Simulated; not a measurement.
# Charge state −1 of Si_Zr in ZrO2 (P2_1/c), part 2 of 2

How does the lattice of ZrO2 (P2_1/c) respond to Si_Zr at charge −1, and which states lie at the filling edge? The model is a cell of 96 host atoms with 1 Zr taken out and 1 Si put in.

Plane-wave PAW DFT, r2SCAN; relaxation and single points of a defect supercell at fixed charge in a uniform background.

So far: The structure; Relaxation, r2SCAN.

### Step 2. Relaxation, r2SCAN (continued)

Level of this step: plane-wave PAW DFT, r2SCAN; relaxation of all atoms of a defect supercell at fixed charge in a uniform background; PAW set soft_1.

Step by step:

```csv
step,energy less that of the first step (eV),largest force component (eV/Å)
1,0.0000,2.3134
2,-1.3429,2.3821
3,-2.2174,2.2202
4,-2.8448,1.7589
5,-3.4648,1.0860
6,-3.8460,0.6749
7,-3.9172,0.5590
8,-3.9536,0.0595
9,-3.9536,0.0599
10,-3.9551,0.0158
```

The atoms that moved most (Å, from the sites as typed, ahead of the random displacement, the mean shift of all atoms taken out):

```csv
atom,dx,dy,dz,length
Si88,-0.579,0.166,-0.191,0.632
O93,0.112,0.120,0.136,0.213
O91,0.121,0.097,-0.125,0.199
O68,0.063,-0.094,0.128,0.170
O77,-0.047,0.033,0.132,0.144
O58,0.086,-0.094,-0.046,0.135
O71,0.089,0.071,-0.030,0.118
O24,-0.048,0.103,0.030,0.117
```

The largest force component ends at 0.0158 eV/Å, within the tolerance of 0.02 eV/Å. The energy fell by 3.96 eV, counted from the randomly displaced start.

Neighbours of Si88 at the end:

```csv
atom,distance (Å)
O90,1.664
O24,1.666
O77,1.694
O91,2.673
O58,2.754
O68,2.782
O93,2.870
Zr1,2.936
```

Among the atoms that came to bonding distance: O77–Si88 1.69 Å (from 2.16).

### Step 3. Single point

The relaxed structure is kept and the sampling changed to a 2×2×2 shifted mesh. This run also reports how far each state near the gap is spread, and the spin density at the nuclei.

The sampling is now a 2×2×2 shifted mesh.

The input, qm1_M1.point/input.yaml:

```yaml
crystal:
  checkpoint: "../qm1_M1.relax.run"
  host: checkpoint
total_charge: -1
basis:
  ecutwfc: 500
  xc_grid: 2
hamiltonian:
  xc: r2scan
  pseudopotentials: { kind: paw, paw: { folder: soft_1 } }
kpoints:
  mp_grid: { grid: [2, 2, 2], shift: [0.5, 0.5, 0.5] }
magnetization:
  spin_polarized: true
  initial_magnetization: 1
  spin_locking: { lock_magnetization: hard }
scf:
  occupations: { method: fermi_dirac, width: 0.01 }
  max_iter: 100
output:
  forces: true
  eigenvalues: true
  charged_corrections:
    epsilon: [[5.41, 0.0, 0.17], [0.0, 5.46, 0.0], [0.17, 0.0, 5.06]]
    static_epsilon: [[24.57, 0.0, 1.56], [0.0, 22.75, 0.0], [1.56, 0.0, 17.9]]
    defect_position: [0.638072, 0.521056, 0.60488]
  eigenstates: { localisation: true }
  populations: true
  efg: {}
  band_densities: [{ bands: [v1, v1] }, { bands: [c1, c1] }]
  write_density: true
  write_potential: true
  volumetric_format: npy
checkpoint:
  read: "../qm1_M1.relax.run"
  write: "../qm1_M1.point.run"
  compress: false
  write_wavefunctions: false
  write_every: 100000
```

On the command line:

```bash
dft run input.yaml --threads 8 --pin off --max-ram 15073MiB --backend cpu --events-out ev --progress --plain --runs-dir out
```

Numbers of over 12 decimals in the logs are rounded to 6 here.

The log of the run:

```text
[...]
crystal.checkpoint: the structure is that of <dir>, a `relax` run, at its step 10: its result, under r2scan at a charge of -1 e; 96 atoms read, 0 with a starting moment; crystal.structure_sha256 for this input is
Zr: output.efg is read without spin–orbit coupling, which moves field gradients at and beside such atoms by some per cent and up to a factor of two; PAW files take it under magnetization.noncollinear and magnetization.spin_orbit
[...]
Crystal: 96 atoms, lattice volume = 1132.759 Å³
Basis set: ecut = 500 eV, 28759 PW (Γ), exchange–correlation on 160×160×160 points (8 copies of the dense FFT grid, shifted against one another)
Bands: 477, of which v1, the nominal top of the filled ones, is band 381 counted from 1 (380 counted from 0)
Symmetry: 1 space group operations
[...]
k-points: 4 of 8 (time reversal used)
[...]
Stability of the state it starts from, as read at its close in the collinear treatment: not read, because the mixer in use, unlike msr1, does not test its closes by its own steps (another_mixer); its run was given moments
Starting moments: Σ|m| = 1 μB on 96 of 96 sites; this step starts from the density that it was given
[...]
SCF iter   5: F=-167249.972452 eV  HF=-167249.972452 eV  |F-HF|=6.32e-9  |Δ(HF+E_count)|=   4.58e-8  Δρ=1.06e-6 (↑1.06e-6 ↓1.06e-6)  dr2=3.36e-8  dr2_τ=5.67e-10  dr2_m=1.69e-10  M=1.000 μB ∫|m|=1.072 μB  ethr=1.31e-11  ⟨swp⟩=11.8  Hψ=20668  notcnv=0
SCF 1 converged in 5 iterations: F = -167249.972452 eV  dr2 = 3.36e-8
[...]
this state was not tested for a lower state beside it, because the mixer in use, unlike msr1, does not test its closes by its own steps (another_mixer; see scf.mixing.algorithm and scf.lower_state_search)
SCF converged after 5 iterations
Magnetization: 1.0000 μB (381.0000 up, 380.0000 down)
Absolute magnetization: 1.0764 μB (∫|ρ↑−ρ↓|, with the PAW one-centre terms)
[...]
Per-site moments (μB) at R_I (Å): [(0.000842055, 0.841067), (4.897175739070281e-5, 0.843013), (0.000495241, 0.844100), [... 93 left out ...]
Free energy (F): -167249.972452 eV
[...]
Internal energy: -167249.972452 eV  (E = F + TS)
E sigma→0 (E₀):  -167249.972452 eV
Fermi energy:    13.230164 (↑ 13.252746, ↓ 11.932411) eV
[...]
--- Forces (eV/Å), atoms counted from 1 ---
  atom   1  Zr     0.00347193    -0.00030649    -0.00370520
  atom   2  Zr    -0.00344237     0.00024962     0.00100165
  [... 21 atoms left out ...]
  atom  24  O     -0.01482660     0.00484787    -0.00694882
  [... 33 atoms left out ...]
  atom  58  O      0.00887165     0.00131476    -0.00587982
  [... 3 atoms left out ...]
  atom  62  Zr    -0.00067513     0.00723879     0.00482779
  [... 5 atoms left out ...]
  atom  68  O      0.00198570     0.00092376     0.00487647
  [... 8 atoms left out ...]
  atom  77  O     -0.00183104    -0.00198620     0.01039942
  [... 8 atoms left out ...]
  atom  86  Zr    -0.01030278    -0.00202654     0.00390948
  [... 1 atom left out ...]
  atom  88  Si     0.00130856    -0.00969827     0.00822125
  [... 1 atom left out ...]
  atom  90  O     -0.00623475     0.00086088    -0.00678533
  atom  91  O      0.00547390     0.00191640    -0.00506195
  [... 1 atom left out ...]
  atom  93  O      0.00307928     0.00181383     0.00147392
  [... 3 atoms left out ...]
  max |Σ_I F_I| component: 1.26e-3 eV/Å
--- PAW observables at the nuclei: V_zz in 10²¹ V/m², potentials from the cell's mean, atoms counted from 1 ---
  [... 46 lines on atoms farther from the defect left out ...]
  atom  24  O  V_zz =    +4.777325   η = 0.5666   by run symmetry: allowed
            electrostatic potential = -627.046037 V   contact ρ = 2154.512740 e/Å³   contact ρ_s (e/Å³): all electrons +0.567920, valence +0.639247
  [... 66 lines on atoms farther from the defect left out ...]
  atom  58  O  V_zz =    +1.560874   η = 0.1409   by run symmetry: allowed
[...]
atom  62  Zr V_zz =    -3.884368   η = 0.8134   by run symmetry: allowed
[...]
atom  68  O  V_zz =    -1.514758   η = 0.4348   by run symmetry: allowed
[...]
atom  77  O  V_zz =    -3.885360   η = 0.9323   by run symmetry: allowed
[...]
atom  86  Zr V_zz =    -3.574184   η = 0.4316   by run symmetry: allowed
[...]
atom  88  Si V_zz =    -3.554458   η = 0.5861   by run symmetry: allowed
[...]
atom  90  O  V_zz =    +5.446457   η = 0.4621   by run symmetry: allowed
[...]
atom  91  O  V_zz =    -1.419680   η = 0.6603   by run symmetry: allowed
[...]
atom  93  O  V_zz =    -3.326107   η = 0.1997   by run symmetry: allowed
[...]
F Makov-Payne    = n/a  (the rows are of the electrons' constant alone; dft place-levels tells what screens the charge)
[...]
--- Band table (eV; the first three rows and the last of 8) ---
[...]
[... further k-points left out ...]
--- Löwdin populations: 96 sites ---
  site symbol       q [e]    m [muB]
     0     Zr     10.4664     0.0092
     1     Zr     10.4582     0.0002
  [... 21 atoms left out ...]
    23      O      6.7475     0.0424
  [... 33 atoms left out ...]
    57      O      6.7071     0.0084
  [... 3 atoms left out ...]
    61     Zr     10.4420     0.0053
  [... 5 atoms left out ...]
    67      O      6.7080     0.0163
  [... 8 atoms left out ...]
    76      O      6.7468     0.0338
  [... 8 atoms left out ...]
    85     Zr     10.4462     0.0038
  [... 1 atom left out ...]
    87     Si      2.7378     0.6964
  [... 1 atom left out ...]
    89      O      6.7565     0.0381
    90      O      6.7304     0.0106
  [... 1 atom left out ...]
    92      O      6.7168     0.0091
  [... 3 atoms left out ...]
  spilling = 0.004358 (of n_electrons = 761.000000)
--- Band densities, each state counted as filled ---
  window                                       electrons  max residual (eV)  cut levels
  bands: [v1, v1]                    1.000000 + 1.000000             7.5e-5           0
  bands: [c1, c1]                    1.000000 + 1.000000             8.1e-5           0
```

Wall time 4.8 min (8 threads of Arm Neoverse V2, shared host); peak memory 11 GiB; 37 min of CPU time.

Reading the cycles: dr2 is the Hartree energy of the density residual (eV), the measure of convergence; HF is the Harris–Foulkes estimate of the energy, which meets the free energy F at convergence.

Under r2SCAN at a 2×2×2 shifted mesh the largest force component on this structure is 0.01 eV/Å.

From eigenstates.tsv, first k-point; energies on the run's zero. The participation number counts the atoms that a state is spread over, of 96; bands count from 0.

```csv
spin,band,energy (eV),occupation,participation,largest share on,share
down,374,9.467,1.00,38.4,O91,0.07
down,375,9.502,1.00,44.0,O18,0.06
down,376,9.544,1.00,26.6,O71,0.11
down,377,9.621,1.00,17.8,O93,0.16
down,378,9.652,1.00,28.2,O93,0.07
down,379,9.777,1.00,21.6,O71,0.08
down,380,14.130,0.00,52.1,Zr75,0.05
down,381,14.186,0.00,58.0,Zr14,0.04
down,382,14.279,0.00,58.9,Zr3,0.03
down,383,14.383,0.00,36.8,Zr1,0.10
down,384,14.411,0.00,41.9,Zr38,0.06
up,375,9.495,1.00,45.9,O18,0.06
up,376,9.526,1.00,30.2,O71,0.10
up,377,9.593,1.00,14.8,O93,0.20
up,378,9.644,1.00,23.0,O47,0.08
up,379,9.771,1.00,21.2,O71,0.08
up,380,12.381,1.00,4.1,Si88,0.47
up,381,14.144,0.00,56.5,Zr4,0.04
up,382,14.229,0.00,57.1,Zr1,0.04
up,383,14.282,0.00,55.7,Zr1,0.05
up,384,14.398,0.00,46.6,Zr14,0.05
up,385,14.447,0.00,46.9,Zr4,0.04
```

Under r2SCAN at the first k-point of a 2×2×2 shifted mesh, the highest filled state is spin up, spread over 4 of 96 atoms, and the lowest empty one, 1.75 eV above it, is spin down, spread over 52 of 96 atoms.

Löwdin populations of the atoms near the centre, and their excess over far atoms of the same element, which can also hold differences between inequivalent host sites (the log counts sites from 0):

```csv
atom,distance from the centre (Å),electrons,excess
Si88,0.63,2.738,-
O90,1.99,6.757,0.023
O24,2.05,6.747,0.014
O77,2.07,6.747,0.013
O68,2.32,6.708,-0.026
O91,2.37,6.730,-0.004
O58,2.40,6.707,-0.027
O93,2.47,6.717,-0.017
```

The largest moments in the atoms' spheres: Si88 0.13, O24 0.04, O90 0.04, O77 0.04, O68 0.02, O91 0.02 μB.

Isotropic hyperfine couplings from the contact spin densities (Fermi contact term with core polarisation, no dipolar part), the largest:

```csv
atom,isotope,distance from the centre (Å),contact spin density (e/Å³),A (MHz)
Si88,29Si,0.63,12.6,-1664.5
O90,17O,1.99,0.730,-65.6
O24,17O,2.05,0.568,-51.0
O68,17O,2.32,0.514,-46.1
O77,17O,2.07,0.360,-32.3
O58,17O,2.40,0.347,-31.2
O91,17O,2.37,0.306,-27.5
O93,17O,2.47,0.189,-17.0
Zr38,91Zr,3.97,0.113,-7.0
Zr1,91Zr,3.45,0.0872,-5.4
```

Spin density in the ab plane at fractional z = 0.605, through the centre, with atoms of Zr and O and Si within 0.45 Å of it.

Ten even steps from '_' (0.00 e/Å³) to '@' (0.33 e/Å³), each cell a mean:
```
__________________________________________________________
__________________________________________________________
__________________________________________________________
__________________________________________________________
__________________________________________________________
__________________________________________________________
__________________________________________________________
__________________________________________________________
__________________________________________________________
____________________________________----::________________
__________________________________::**%%==..______________
__________________________________--@@@@++..______________
____________________________..____--****--..______________
__________________________..--____..::..__________________
____________________________..____________________________
__________________________________________________________
__________________________________________________________
__________________________________________________________
__________________________________________________________
__________________________________________________________
__________________________________________________________
__________________________________________________________
__________________________________________________________
__________________________________________________________
```
Columns run along a (10.3 Å), rows up along b (10.5 Å). Atoms in or near the plane, at fractional coordinates: Zr at (0.36, 0.27), Zr at (0.13, 0.02), O at (0.46, 0.43), Zr at (0.36, 0.77), Zr at (0.14, 0.52), O at (0.47, 0.92), Zr at (0.86, 0.28), Zr at (0.64, 0.02), O at (0.97, 0.42), Zr at (0.86, 0.76), Si at (0.58, 0.54), O at (0.96, 0.91).

Valence density in the ab plane at fractional z = 0.605, through the centre, with atoms of Zr and O and Si within 0.45 Å of it. It is the smooth field of the valence electrons, not physical close to the nuclei.

Values in e/Å³, 13 rows by 16 columns, each cell a mean:
```
1.4 1.2 1.9 0.6 0.1 0.1 0.6 2.9 1.4 1.1 2.0 0.7 0.1 0.1 0.6 2.7
1.2 0.2 0.1 0.2 0.2 0.4 0.9 2.7 1.2 0.2 0.1 0.2 0.2 0.3 0.8 2.7
0.1 0.1 0.0 0.1 0.8 2.9 2.1 0.4 0.1 0.0 0.0 0.1 0.7 2.7 1.9 0.4
0.5 0.2 0.1 0.1 0.5 2.0 1.4 0.3 0.5 0.2 0.1 0.1 0.6 2.3 1.6 0.4
0.9 0.5 0.3 0.2 0.3 0.3 0.2 0.4 1.1 0.6 0.1 0.1 0.2 0.3 0.2 0.3
0.3 1.8 3.0 1.2 0.2 0.1 0.1 0.2 0.4 0.3 0.3 0.2 0.1 0.1 0.1 0.1
0.7 2.3 3.5 1.5 0.1 0.1 0.4 1.5 0.9 0.3 0.3 0.1 0.0 0.0 0.2 0.9
2.0 0.4 0.5 0.2 0.1 0.1 1.1 4.3 1.6 0.2 0.1 0.1 0.1 0.1 0.8 4.0
0.4 0.1 0.1 0.1 0.3 1.2 1.1 0.6 0.2 0.0 0.0 0.1 0.5 1.6 1.2 0.9
0.2 0.1 0.0 0.1 0.7 3.1 2.4 0.4 0.2 0.1 0.0 0.1 0.8 3.1 2.2 0.3
0.9 0.4 0.1 0.1 0.3 0.8 0.5 0.4 1.0 0.4 0.1 0.1 0.3 0.6 0.4 0.4
0.5 0.9 1.2 0.4 0.3 0.2 0.1 0.2 0.5 0.8 1.2 0.5 0.3 0.2 0.1 0.2
0.4 2.9 4.0 1.6 0.1 0.1 0.1 0.2 0.3 2.6 4.0 1.9 0.2 0.1 0.1 0.2
```
Columns run along a (10.3 Å), rows up along b (10.5 Å). Atoms in or near the plane, at fractional coordinates: Zr at (0.36, 0.27), Zr at (0.13, 0.02), O at (0.46, 0.43), Zr at (0.36, 0.77), Zr at (0.14, 0.52), O at (0.47, 0.92), Zr at (0.86, 0.28), Zr at (0.64, 0.02), O at (0.97, 0.42), Zr at (0.86, 0.76), Si at (0.58, 0.54), O at (0.96, 0.91).

Electrostatic potential energy in the ab plane at fractional z = 0.605, through the centre, with atoms of Zr and O and Si within 0.45 Å of it. With pseudopotentials it is smooth inside the atoms' cores, unlike the true potential.

Ten even steps from '0' (-45 eV) to '9' (17 eV), each cell a mean:
```
77310268999986686201378999986
48766789999953368766789999843
59998999888863479989999888843
99999998754577899999998755788
99999997410148999999986311379
99999997400047999999986100268
99999998632368999999987411479
88999999877789878999998766789
88888889999999877889999999999
98633478999999864458999999999
96200047999999744536999999999
86100037999998744437999999999
77410258999974565568999999976
47766789999852368899999999843
58998999988864589999999888853
99999998765578999999998644678
99999998520148999999986200368
99999997410037999999986200268
99999998631258999999987523579
88999999876789878999998877899
88888889999999988888899999999
98633578999999997533689999999
86200158999999985100268999999
85100047999999984000158999999
```
Columns run along a (10.3 Å; values clipped at the 3rd and 97th percentile), rows up along b (10.5 Å). Atoms in or near the plane, at fractional coordinates: Zr at (0.36, 0.27), Zr at (0.13, 0.02), O at (0.46, 0.43), Zr at (0.36, 0.77), Zr at (0.14, 0.52), O at (0.47, 0.92), Zr at (0.86, 0.28), Zr at (0.64, 0.02), O at (0.97, 0.42), Zr at (0.86, 0.76), Si at (0.58, 0.54), O at (0.96, 0.91).

From the caveats of place-levels on the r2SCAN run of this state at a 2×2×2 shifted mesh, each cut to its opening words:

- charge −1 (1 μB): the far atoms show a dipole or second moment of the defect's charge, for which the correction takes or leaves out 0.072 eV: further moments aren't read, and [...]
- charge −1 (1 μB): its displacements don't fall off away from the defect: farther atoms stand 0.024 Å off the host's places
- charge −1 (1 μB): flagged: stability check not made

### Step 4. Summary of results

* charge: −1
* total moment: 1.00 μB, locked in the input
* energy gained in the first finished relaxation of this state as set up: 3.96 eV, from the randomly displaced start
* largest displacement from the ideal sites: 0.63 Å
* neighbours of Si88: O 1.66, O 1.67, O 1.69, O 2.67, O 2.75, O 2.78 Å
* correction by place-levels, image charge and alignment (r2SCAN): 0.27 eV
* move of Si88 off its site: 0.63 Å
* highest filled state at the first k-point: spin up, spread over 4 of 96 atoms
* lowest empty state at the first k-point: 1.75 eV above it, spin down, spread over 52 of 96 atoms
* largest contact hyperfine coupling: -1664 MHz (29Si, Si88)

What this shows: At charge −1 the cell relaxes by 3.96 eV from its start (a figure that depends in part on that start) in its first finished relaxation; after the last one (r2SCAN) atoms stand up to 0.63 Å from the ideal sites; at the first k-point the highest filled state is spread over 4 of 96 atoms and the lowest empty one lies 1.75 eV above it. place-levels (r2SCAN) holds charge −1 at 1 μB, and puts (0/−1) at 3.95 eV above the valence top, with a gap of 4.16 eV. The energy fell by 3.955 eV from the randomly displaced start; against the sites as typed, Si88 ends farthest off, by 0.63 Å, once the mean shift is taken out. Si88 ends 0.63 Å from where it was put, so the defect's name tells the start alone. Against a neutral run at the same places, place-levels reads the difference in charge as narrow (0.79 Å where it is widest against the cell, wide from 1.76 Å); the carrier so read can be that of either run. Limits: r2SCAN makes the gap too small and tends to spread out bound carriers.

[Logs are printed without paths, hosts, clocks, repeated set-up lines and the standing remarks that a program may print on its own settings, such as how far it seeks lower states.]

[Hosts, paths, dates, database ids (printed as entryN), source tags and the programs' standing remarks are cut or masked in the printed files.]

[A defect's name tells the site on which it was built; relaxed atoms can leave that site.]

[For some hosts the program warned that the k-mesh of the response run may be too coarse for force constants and the static dielectric constant; such warnings are not shown here.]
